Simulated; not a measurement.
# BeTe (F-43m): band gap by G0W0 on HSE06

Aim: the quasiparticle gap of BeTe (F-43m), starting from HSE06.

Main program and level: unnamed code; HSE06, then G0W0 on it, plane waves, PAW.

**Experimental background.**

- Gap 2.7 eV: absolute (indirect, Gamma to X) gap; bulk crystal (quoted from earlier experiment) (quoted in “The band structure of BeTe - a combined experimental and theoretical study”, 1997, arxiv:cond-mat/9712266).

- Gap 2.8 eV: absolute (indirect, Gamma to X) gap, second literature value; film (quoted from earlier experiment) (quoted in “The band structure of BeTe - a combined experimental and theoretical study”, 1997, arxiv:cond-mat/9712266).

Report form: the programs' logs are mostly left out.

In doubt: masses and optical values from hybrid runs of this build are listed as unsure (step 3), which bears on the screening that GW takes from such a start.

**1. The starting structure**

Symmetry: F-43m, No. 216, cubic system. Conventional cell: a = 5.663 Å, b = 5.663 Å, c = 5.663 Å, α = 90.00°, β = 90.00°, γ = 90.00°. Nearest to Be lie 4 Te at 2.45 Å. Te has 4 Be at 2.45 Å nearest. Farther neighbours and most contacts between anions are not listed.

The cell and positions are those that the Materials Project relaxed with its own functionals (PBE, PBE+U or r2SCAN), kept fixed. Spin-orbit coupling is left out unless a step names it.

**2. The starting point: HSE06**

The screened hybrid is the usual rung above semilocal functionals: a quarter of exact exchange, cut off beyond a few ångström.

This step: DFT, HSE06, plane waves, PAW; PAW set soft_1.

input.yaml

```yaml
crystal:
  lattice:
    - [0.0, 2.8314587876, 2.8314587876]
    - [2.8314587876, 0.0, 2.8314587876]
    - [2.8314587876, 2.8314587876, 0.0]
  atoms:
    - { symbol: Be, position: [0.0, 0.0, 0.0] }
    - { symbol: Te, position: [0.75, 0.75, 0.75] }
kpoints:
  mp_grid: { grid: [4, 4, 4] }
  band_path:
    path:
      - [0.0, 0.0, 0.0]
      - [-0.5, -0.5, 0.0]
      - [-0.375, -0.375, 0.25]
      - [-0.375, 0.0, 0.375]
      - [0.0, 0.0, 0.5]
      - [-0.5, -0.25, 0.25]
    npoints: 1
hamiltonian:
  xc: hse06
  pseudopotentials: { kind: paw, paw: { folder: soft_1 } }
scf:
  occupations: { method: fixed }
  n_extra_bands: 4
output:
  eigenvalues: true
```

On the command line:

```sh
> dft run input.yaml --threads 3 --pin off --max-ram 92160MiB --backend cuda --events-out ev --progress --plain --runs-dir out --devices 1 --max-vram 13GiB
```

Wall time 17 s (1 × NVIDIA H100 80GB HBM3 (shared by 6 runs) with 3 threads of AMD EPYC 7R13 (Zen 3), shared host); peak memory 1 GiB.

Numbers from this step:

| Property | Result |
| --- | --- |
| gap | 2.715 eV |
| valence top at | Γ |
| conduction bottom at | X |
| least direct gap | 4.491 eV |
| exact-exchange fraction | 0.25 |

The gap is indirect, with the least direct gap 1.78 eV higher.

**3. One-shot GW**

Now the one-shot GW correction: screening in the RPA, then the self-energy of the levels asked for. This step takes PAW set soft_1 files.

This step: G0W0 on HSE06, plane waves, PAW; PAW set soft_1.

input.yaml, the sections that differ from step 2:

```yaml
kpoints:
  mp_grid: { grid: [6, 6, 6] }
scf:
  occupations: { method: fixed }
gw:
  n_empty_bands: 135
  ecut_chi: 120
  qp_bands: [v2, c2]
  qp_kpoints: band_edges
  screening: { model: contour_deformation }
# crystal, hamiltonian: as in step 2
# output: removed
```

Run time: 39 s. Hardware: 1 × NVIDIA H100 80GB HBM3 (shared by 6 runs) with 3 threads; peak memory 1.3 GiB.

This step gave:

| Item | Value |
| --- | --- |
| bands summed | 144 |
| RPA ε∞ on this mesh (eigenvalues) | 6.008, 6.008, 6.008 |
| plane waves in the screening matrix | 137 |
| q-points in the mesh | 216 |
| G0W0 gap on the mesh | 3.113 eV |
| k of the valence top | 0, 0, 0 |
| k of the conduction bottom | 0, -0.5, -0.5 |
| starting gap on the mesh | 2.701 eV |
| Z at the valence top | 0.8121 |
| Z at the conduction bottom | 0.8233 |
| least direct G0W0 gap on the computed points | 5.022 eV |

The gap on the mesh goes from 2.70 eV to 3.11 eV, a correction of +0.41 eV. Between the two edge states, bare exchange in place of the xc potential would open the gap by 4.95 eV, and correlation takes back 4.54 eV.

Limits: finite bands, cutoff and mesh; no spin-orbit coupling. v1 is the top filled band, c1 the lowest empty one. The levels before and after the correction (eV, zero at the valence-band top of each column):

```csv
,conduction bottom,valence top
HSE06,2.70,0.00
G0W0,3.11,0.00
```

```csv
,level,occupation,energy (eV)
HSE06,Γ v2-v1,2,0.000
HSE06,Γ c1-c2,0,4.484
HSE06,(0 -0.5 -0.5) v2-v1,2,-2.809
HSE06,(0 -0.5 -0.5) c1,0,2.701
HSE06,(0 -0.5 -0.5) c2,0,3.395
G0W0,Γ v2-v1,2,0.000
G0W0,Γ c1-c2,0,5.022
G0W0,(0 -0.5 -0.5) v2-v1,2,-2.802
G0W0,(0 -0.5 -0.5) c1,0,3.113
G0W0,(0 -0.5 -0.5) c2,0,3.837
```

The parts of the quasiparticle energy at the two band edges (eV; QP = start + Σx + Σc − Vxc):

```csv
run,edge,start,Σx,Σc,Vxc,Z,QP
G0W0,valence top,6.72,-16.09,0.93,-14.74,0.81,6.31
G0W0,conduction bottom,9.42,-5.37,-3.60,-8.98,0.82,9.43
```

For a hybrid start, Vxc holds its share of exact exchange.

**4. Results**

```json
{
  "HSE06 gap": "2.72 eV, indirect",
  "G0W0 gap on the mesh": "3.11 eV, from k = Γ to k = (0.000, -0.500, -0.500)",
  "GW settings": "6×6×6 mesh, 135 empty bands, screening to 120 eV, PAW set soft_1 files",
  "known limits": "not at the basis limit; no spin-orbit coupling"
}
```

**Reading.** G0W0 changes the gap by +0.41 eV, from 2.70 eV to 3.11 eV on the mesh: the valence edge shifts by −0.41 eV and the conduction edge by +0.002 eV on the run's own scale. Z is 0.81 and 0.82 at the edges, as usual for well-defined quasiparticles. The GW step took 39 s, about 2.3 times the 17 s of the HSE06 step. Bands and cutoff are finite, so the gap is not at the basis limit. The miss can reach some tenths of an eV and take either sign; the mesh is an error of its own. Against experiment, by G0W0@HSE06: the gap of 3.11 eV lies +0.41 eV from the measured 2.7 eV (indirect, quoted 1997); the gap of 3.11 eV lies +0.31 eV from the measured 2.8 eV (indirect, quoted 1997). The calculation has static nuclei and no excitons; a measured gap holds zero-point and thermal motion, which mostly lowers it. With atoms this heavy the missing spin-orbit coupling can matter too.

[Paths, hosts, dates, memory and timing lines, banners, echoed tables and standing remarks are left out of the program output.]

[Logs are printed without paths, hosts, clocks, repeated set-up lines and the standing remarks that a program may print on its own settings, such as how far it seeks lower states.]

[Runs of the session that timed out or met a known fault of the program may be left out.]

[Cells called generated may have been cut or substituted from an entry of the Crystallography Open Database or the Materials Project.]

[Hosts, paths, dates, database ids (printed as entryN), source tags and the programs' standing remarks are cut or masked in the printed files.]
